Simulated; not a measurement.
## CsPb2Cl5 (I4/mcm): the LDA gap against the k mesh of the density

How far can the k mesh of the density be lowered for the gap of CsPb2Cl5 (I4/mcm)?

Calculated with an electronic-structure code; DFT, LDA, plane waves, PAW.

### 1. Starting point

It takes space group I4/mcm (No. 140, tetragonal). The conventional cell has a = 8.107 Å, b = 8.107 Å, c = 14.698 Å, α = 90.00°, β = 90.00°, γ = 90.00°. Nearest to Cs lie 10 Cl at 3.57 to 3.67 Å. Nearest to Pb lie 8 Cl at 2.74 to 3.21 Å. Nearest to Cl lie 3 Pb at 2.74 to 3.21 Å and 2 Cs at 3.57 Å. Nearest to Cl lie 4 Pb at 3.02 Å and 2 Cs at 3.67 Å. Farther neighbours and most contacts between anions are not listed.

The cell and positions come from the Crystallography Open Database and are kept as given unless a step says otherwise. Spin-orbit coupling is left out unless a step names it. The default PAW set here is soft_2. Its files were made with PBE.

### 2. k mesh of the density: 2×2×2

input.yaml reads:

```yaml
crystal:
  lattice:
    - [-4.0535, 4.0535, 7.349]
    - [4.0535, -4.0535, 7.349]
    - [4.0535, 4.0535, -7.349]
  atoms:
    - { symbol: Cs, position: [0.25, 0.25, 0.0] }
    - { symbol: Cs, position: [0.75, 0.75, 0.0] }
    - { symbol: Pb, position: [0.33162, 0.16838, 0.5] }
    - { symbol: Pb, position: [0.16838, 0.66838, 0.83676] }
    - { symbol: Pb, position: [0.66838, 0.83162, 0.5] }
    - { symbol: Pb, position: [0.83162, 0.33162, 0.16324] }
    - { symbol: Cl, position: [0.2805, 0.4707, 0.5] }
    - { symbol: Cl, position: [0.4707, 0.9707, 0.1902] }
    - { symbol: Cl, position: [0.9707, 0.7805, 0.5] }
    - { symbol: Cl, position: [0.7805, 0.2805, 0.8098] }
    - { symbol: Cl, position: [0.2195, 0.7195, 0.1902] }
    - { symbol: Cl, position: [0.0293, 0.2195, 0.5] }
    - { symbol: Cl, position: [0.5293, 0.0293, 0.8098] }
    - { symbol: Cl, position: [0.7195, 0.5293, 0.5] }
    - { symbol: Cl, position: [0.0, 0.0, 0.0] }
    - { symbol: Cl, position: [0.5, 0.5, 0.0] }
kpoints:
  mp_grid: { grid: [2, 2, 2] }
  band_path:
    path:
      - [0.0, 0.0, 0.0]
      - [0.0, 0.0, 0.5]
      - [0.25, 0.25, 0.25]
      - [0.0, 0.5, 0.0]
      - [0.5, 0.5, -0.5]
      - [0.32605782, 0.67394218, -0.32605782]
      - [-0.32605782, 0.32605782, 0.32605782]
      - [-0.15211564, 0.15211564, 0.5]
      - [-0.260846256, 0.260846256, 0.260846256]
      - [0.0, 0.0, 0.35]
    npoints: 1
hamiltonian:
  xc: lda
scf:
  occupations: { method: fixed }
  n_extra_bands: 9
output:
  eigenvalues: true
```

Run with:

```sh
$ dft run input.yaml --threads 3 --pin off --max-ram 92160MiB --backend cuda --events-out ev --progress --plain --runs-dir out --devices 1 --max-vram 13GiB
```

Numbers of over 12 decimals in the logs are rounded to 6 here.

Log:

```text
scf.n_extra_bands = 9 over 72 filled bands (N_el = 144.0): the run solves 81 bands
GPUs: using 1 of 1 available (devices: 1).
Engine: dft, x86_64-unknown-linux-gnu
Pseudopotentials: kind: paw
Pseudopotential: Cs, paw, valence charge 9, recommended cutoff 420 eV (normal), Cs.paw
Pseudopotential: Pb, paw, valence charge 14, recommended cutoff 420 eV (normal), Pb.paw
Pseudopotential: Cl, paw, valence charge 7, recommended cutoff 420 eV (normal), Cl.paw
Functional definition: SPW92
  exchange = slater_x
  correlation = pw_c
concurrent solve slots: 2 of 3 are kept, ahead of what memory takes: no pass of the eigensolver takes more rounds on 2
device memory: the entry about to start is reckoned to put 4.9 GiB on a device that reports 45.7 GiB free (of which the cap on the GPU budget leaves the run 13.0 GiB)
GPU FFT provider: cuFFT
GPU libraries: cuBLAS 13.8.2, cuFFT 12.4.0, cuSOLVER 12.3.4
Crystal: 16 atoms, lattice volume = 483.002 Å³
Basis set: ecut = 420 eV, 9485 PW (Γ)
Bands: 81, of which v1, the nominal top of the filled ones, is band 72 counted from 1 (71 counted from 0)
Symmetry: 16 space group operations
Space group: I4/mcm (ITA 140), of the structure as read, at distance tolerance 7.8e-5 Å
k-points: 4 of 8
Non-local potential: Cs, projectors of the file, l = 0: 3, l = 1: 2, l = 2: 2, l = 3: 2
Non-local potential: Pb, projectors of the file, l = 0: 2, l = 1: 2, l = 2: 2, l = 3: 2
Non-local potential: Cl, projectors of the file, l = 0: 2, l = 1: 2, l = 2: 2
PAW form: soft (Blöchl's): semilocal exchange-correlation on the pseudo side does not see the compensation charge
PAW frozen core: Cs, regenerated for the run's functional, and the local potential with it (the file was generated under x = pbe(κ = 0.804, μ = 0.219515), c = pbe(β = 0.066725))
PAW frozen core: Pb, regenerated for the run's functional, and the local potential with it (the file was generated under x = pbe(κ = 0.804, μ = 0.219515), c = pbe(β = 0.066725))
PAW frozen core: Cl, regenerated for the run's functional, and the local potential with it (the file was generated under x = pbe(κ = 0.804, μ = 0.219515), c = pbe(β = 0.066725))
PAW one-centre angular grid: Cs, 194 points (default); XC on 64 Gauss nodes
PAW one-centre angular grid: Pb, 590 points (default); XC on 64 Gauss nodes
PAW one-centre angular grid: Cl, 110 points (default); XC on 64 Gauss nodes
Initial density: superposition of atomic densities (neutral atoms: chi_scale 0, normalization atom), corrected by the library's trained network
Initial wavefunctions: pseudopotential atomic-orbital guess
GPU buffer pool allocated for 262144 grid points (all kernels)
GPU transforms: local potential and band sums: pruned to the plane-wave sphere, on 64×64×64
Functional: x = slater, c = lda
SCF iter   1: F=—  HF=-67881.793446 eV  |F-HF|=—  |Δ(HF+E_count)|=         —  Δρ=6.28e-3  dr2=2.32e-1  ethr=1.77e-3  ⟨swp⟩=5.0  Hψ=1240  notcnv=0  defer=15
preconditioner: auto → Resta (q_TF=auto, 2.230 Å⁻¹)  ε∞=3.6  [insulator: Δε(μ)=3.501 eV  Ē_g=12.506 eV  n_scr=88 (ndim 8)  ℏωp=20.3 eV  f_vac=0.077  ε∞_Penn≈3.6]
SCF iter   2: F=—  HF=-67881.728610 eV  |F-HF|=—  |Δ(HF+E_count)|=   6.48e-2  Δρ=2.86e-3  dr2=3.26e-2  ethr=1.61e-4  ⟨swp⟩=2.2  Hψ=681  notcnv=0  defer=28
SCF iter   3: F=—  HF=-67881.719171 eV  |F-HF|=—  |Δ(HF+E_count)|=   9.44e-3  Δρ=7.54e-4  dr2=2.69e-3  ethr=2.26e-5  ⟨swp⟩=2.0  Hψ=442  notcnv=0  defer=28
SCF iter   4: F=—  HF=-67881.718709 eV  |F-HF|=—  |Δ(HF+E_count)|=   4.62e-4  Δρ=1.30e-4  dr2=1.15e-4  ethr=1.87e-6  ⟨swp⟩=2.2  Hψ=474  notcnv=0  defer=26
SCF iter   5: F=—  HF=-67881.718761 eV  |F-HF|=—  |Δ(HF+E_count)|=   5.13e-5  Δρ=3.32e-5  dr2=7.99e-6  ethr=8.01e-8  ⟨swp⟩=2.0  Hψ=547  notcnv=0  defer=11
SCF iter   6: F=—  HF=-67881.719079 eV  |F-HF|=—  |Δ(HF+E_count)|=   3.19e-4  Δρ=1.25e-5  dr2=1.23e-6  ethr=5.55e-9  ⟨swp⟩=2.0  Hψ=552  notcnv=0  defer=10
SCF iter   7: F=-67881.719079 eV  HF=-67881.719079 eV  |F-HF|=6.78e-9  |Δ(HF+E_count)|=   4.37e-8  Δρ=2.51e-6  dr2=4.05e-8  ethr=6.94e-11  ⟨swp⟩=9.5  Hψ=1604  notcnv=0
SCF 1 converged in 7 iterations: F = -67881.719079 eV  dr2 = 4.05e-8
[...]
device memory: the entry about to start is reckoned to put 4.3 GiB on a device that reports 56.3 GiB free (of which the cap on the GPU budget leaves the run 13.0 GiB)
NSCF: frozen V_eff on 10 k-points
SCF converged after 7 iterations
Free energy (F): -67881.719079 eV
Harris-Foulkes:  -67881.719079 eV  (|F-HF|=6.78e-9)
Internal energy: -67881.719079 eV  (E = F + TS)
E sigma→0 (E₀):  -67881.719079 eV
Fermi energy:    3.171073 eV
--- Per-component energies (eV) ---
  E_band       = -689.095473
  E_kinetic    = 3037.602469
  E_local      = -9219.573006  (includes V_loc(G=0)·N_el)
  E_nonlocal   = 1784.100243
  E_hartree    = 3530.993164
  E_xc         = -2281.400372
  E_vxc        = -2001.120369  (∫ρ·V_xc dr)
  E_paw        = -56455.125122  (= ΣΔE_a)
  E_vpaw       = -1352.096836  (= ΣTr[D̂ρ^β])
  E_aug_tail   = 0.001173  (compensation charges beyond the density's cutoff)
  E_ewald      = -8280.452805
  E_core_change = 2.135175  (= ΣΔE_core)
  E_smearing   = -0.000000  (= −TS)
  E_closure    = -0.000000  (closes the sum)
  Σ components = -67881.719079   (vs F -67881.719079, Δ=0.00e0)
--- Band table (eV) ---
  k-point 0: bands = [... 68 lower, 2.6605, 2.6733, 2.9402, 2.9402, 6.8189, 7.1618, 7.2694, 7.4374, ... 5 higher]
  k-point 1: bands = [... 68 lower, 2.9295, 2.9496, 2.9748, 3.0653, 6.8772, 6.8952, 7.4850, 7.5309, ... 5 higher]
  k-point 2: bands = [... 68 lower, 2.6653, 2.6653, 3.1711, 3.1711, 7.4388, 7.4388, 7.5108, 7.5108, ... 5 higher]
  k-point 3: bands = [... 68 lower, 2.7633, 2.8868, 2.9602, 2.9602, 6.7852, 6.8628, 7.0177, 7.4013, ... 5 higher]
```

Run time: 8.3 s. Hardware: 1 × NVIDIA H100 80GB HBM3 (shared by 6 runs) with 3 threads of AMD EPYC 7R13 (Zen 3), shared host; peak memory 1 GiB; 7.4 s of CPU time.

The column dr2 measures how far the density is from self-consistency, as an energy; F and HF (Harris–Foulkes) agree once it is small.

Numbers from this step:

```
gap                  : 3.585 eV
valence top at       : k = (-0.261, 0.261, 0.261)
conduction bottom at : M
least direct gap     : 3.753 eV
```

The gap is indirect, with the least direct gap 0.17 eV higher.

### 3. k mesh of the density: 4×4×4 (the default)

input.yaml, the sections that differ from step 2:

```yaml
kpoints:
  mp_grid: { grid: [4, 4, 4] }
  band_path:
    path:
      - [[0.0, 0.0, 0.0], [0.0, 0.0, 0.5], [0.25, 0.25, 0.25], [0.0, 0.5, 0.0], [0.0, 0.0, 0.0], [0.5, 0.5, -0.5], [0.32605782, 0.67394218, -0.32605782]]
      - [[-0.32605782, 0.32605782, 0.32605782], [0.0, 0.0, 0.0]]
      - [[0.0, 0.0, 0.5], [-0.15211564, 0.15211564, 0.5]]
      - [[0.5, 0.5, -0.15211564], [0.5, 0.5, -0.5]]
    npoints: 10
scf:
  occupations: { method: fermi_dirac, width: 0.02 }
  n_extra_bands: 9
output:
  eigenvalues: true
  write_density: true
  write_potential: true
  elf: true
  volumetric_format: npy
# crystal, hamiltonian: as in step 2
```

Log:

```text
[...]
GPUs: using 1 of 1 available (devices: 1).
[...]
GPU FFT provider: cuFFT
GPU libraries: cuBLAS 13.8.2, cuFFT 12.4.0, cuSOLVER 12.3.4
Crystal: 16 atoms, lattice volume = 483.002 Å³
Basis set: ecut = 420 eV, 9485 PW (Γ)
Bands: 81, of which v1, the nominal top of the filled ones, is band 72 counted from 1 (71 counted from 0)
[... 1 set-up line as in the run before ...]
[...]
k-points: 13 of 64
[...]
--- Band table (eV; the first three rows and the last of 13) ---
  k-point 0: bands = [... 68 lower, 2.6607, 2.6728, 2.9403, 2.9403, 6.8191, 7.1620, 7.2695, 7.4374, ... 5 higher]
  k-point 1: bands = [... 68 lower, 2.6440, 2.8262, 2.9254, 3.1013, 6.9307, 7.2850, 7.3761, 7.7002, ... 5 higher]
  k-point 2: bands = [... 68 lower, 2.9297, 2.9498, 2.9747, 3.0652, 6.8774, 6.8953, 7.4850, 7.5310, ... 5 higher]
  k-point 12: bands = [... 68 lower, 2.7629, 2.8870, 2.9604, 2.9604, 6.7854, 6.8629, 7.0178, 7.4014, ... 5 higher]
[key lines of the parts left out:]
SCF converged after 7 iterations
Free energy (F): -67881.723519 eV
Fermi energy:    5.009538 eV
```

The job ended after 19 s (1 × NVIDIA H100 80GB HBM3 (shared by 6 runs) with 3 threads; peak memory 1.2 GiB; 22 s of CPU time).

This step gave:

| Quantity | Value |
| --- | --- |
| gap | 3.585 eV |
| valence top at | k = (-0.261, 0.261, 0.261) |
| conduction bottom at | M |
| least direct gap | 3.753 eV |

The gap is 3.585 eV, as in the run before at this level.

### 4. k mesh of the density: 6×6×6

input.yaml, the sections that differ from step 3:

```yaml
kpoints:
  mp_grid: { grid: [6, 6, 6] }
  band_path:
    path:
      - [0.0, 0.0, 0.0]
      - [0.0, 0.0, 0.5]
      - [0.25, 0.25, 0.25]
      - [0.0, 0.5, 0.0]
      - [0.5, 0.5, -0.5]
      - [0.32605782, 0.67394218, -0.32605782]
      - [-0.32605782, 0.32605782, 0.32605782]
      - [-0.15211564, 0.15211564, 0.5]
      - [-0.260846256, 0.260846256, 0.260846256]
      - [0.0, 0.0, 0.35]
    npoints: 1
scf:
  occupations: { method: fixed }
  n_extra_bands: 9
output:
  eigenvalues: true
# crystal, hamiltonian: as in step 3
```

Log:

```text
[...]
GPUs: using 1 of 1 available (devices: 1).
[...]
GPU FFT provider: cuFFT
GPU libraries: cuBLAS 13.8.2, cuFFT 12.4.0, cuSOLVER 12.3.4
Crystal: 16 atoms, lattice volume = 483.002 Å³
Basis set: ecut = 420 eV, 9485 PW (Γ)
Bands: 81, of which v1, the nominal top of the filled ones, is band 72 counted from 1 (71 counted from 0)
[... 1 set-up line as in the run before ...]
[...]
k-points: 30 of 216
[...]
--- Band table (eV; the first three rows and the last of 30) ---
  k-point 0: bands = [... 68 lower, 2.6607, 2.6728, 2.9403, 2.9403, 6.8191, 7.1620, 7.2695, 7.4374, ... 5 higher]
  k-point 1: bands = [... 68 lower, 2.6701, 2.7556, 2.9280, 2.9914, 6.9404, 7.2975, 7.3870, 7.4751, ... 5 higher]
  k-point 2: bands = [... 68 lower, 2.6731, 2.9171, 2.9274, 3.1547, 6.9112, 7.1164, 7.4976, 7.6486, ... 5 higher]
  k-point 29: bands = [... 68 lower, 2.7629, 2.8870, 2.9604, 2.9604, 6.7854, 6.8629, 7.0178, 7.4014, ... 5 higher]
[key lines of the parts left out:]
SCF converged after 7 iterations
Free energy (F): -67881.723523 eV
Fermi energy:    3.192663 eV
```

The job ended after 18 s (1 × NVIDIA H100 80GB HBM3 (shared by 6 runs) with 3 threads; peak memory 1 GiB; 28 s of CPU time).

This step gave:

| Property | Result |
| --- | --- |
| gap | 3.585 eV |
| valence top at | k = (-0.261, 0.261, 0.261) |
| conduction bottom at | M |
| least direct gap | 3.753 eV |

The gap is 3.585 eV, as in the run before at this level.

### 5. The series

Differences are against the last row; a negative gap means that bands overlap, and a run with a band path holds that path's time. Times are wall times on 1 × NVIDIA H100 80GB HBM3 (shared by 6 runs) with 3 threads of AMD EPYC 7R13 (Zen 3), shared host, good to a factor of about two.

| k mesh of the density | gap (eV) | direct gap (eV) | gap error (eV) | energy error (meV/atom) | irreducible k | time |
| --- | --- | --- | --- | --- | --- | --- |
| 2×2×2 | 3.585 | 3.753 | −0.0001 | +0.3 | 4 | 8.3 s |
| 4×4×4 | 3.585 | 3.753 | +0.000 | +0.0 | 13 | 19 s |
| 6×6×6 | 3.585 | 3.753 | +0.000 | +0.0 | 30 | 18 s |

### 6. Summary of results

```
2×2×2 : 3.585 eV
4×4×4 : 3.585 eV
6×6×6 : 3.585 eV
```

What this shows: The gap holds to 0.02 eV from 2×2×2 on, the cheapest setting tried. At 2×2×2 the gap is off by −0.0001 eV and the energy by +0 meV/atom. The gap is read over the mesh and added points near the edges, so meshes differ mainly through the density and, for a hybrid, the exchange operator.

[Paths, hosts, dates, memory and timing lines, banners, echoed tables and standing remarks are left out of the program output.]

[Logs are printed without paths, hosts, clocks, repeated set-up lines and the standing remarks that a program may print on its own settings, such as how far it seeks lower states.]

[Runs of the session that timed out or met a known fault of the program may be left out.]

[Cells called generated may have been cut or substituted from an entry of the Crystallography Open Database or the Materials Project.]

[Hosts, paths, dates, database ids (printed as entryN), source tags and the programs' standing remarks are cut or masked in the printed files.]
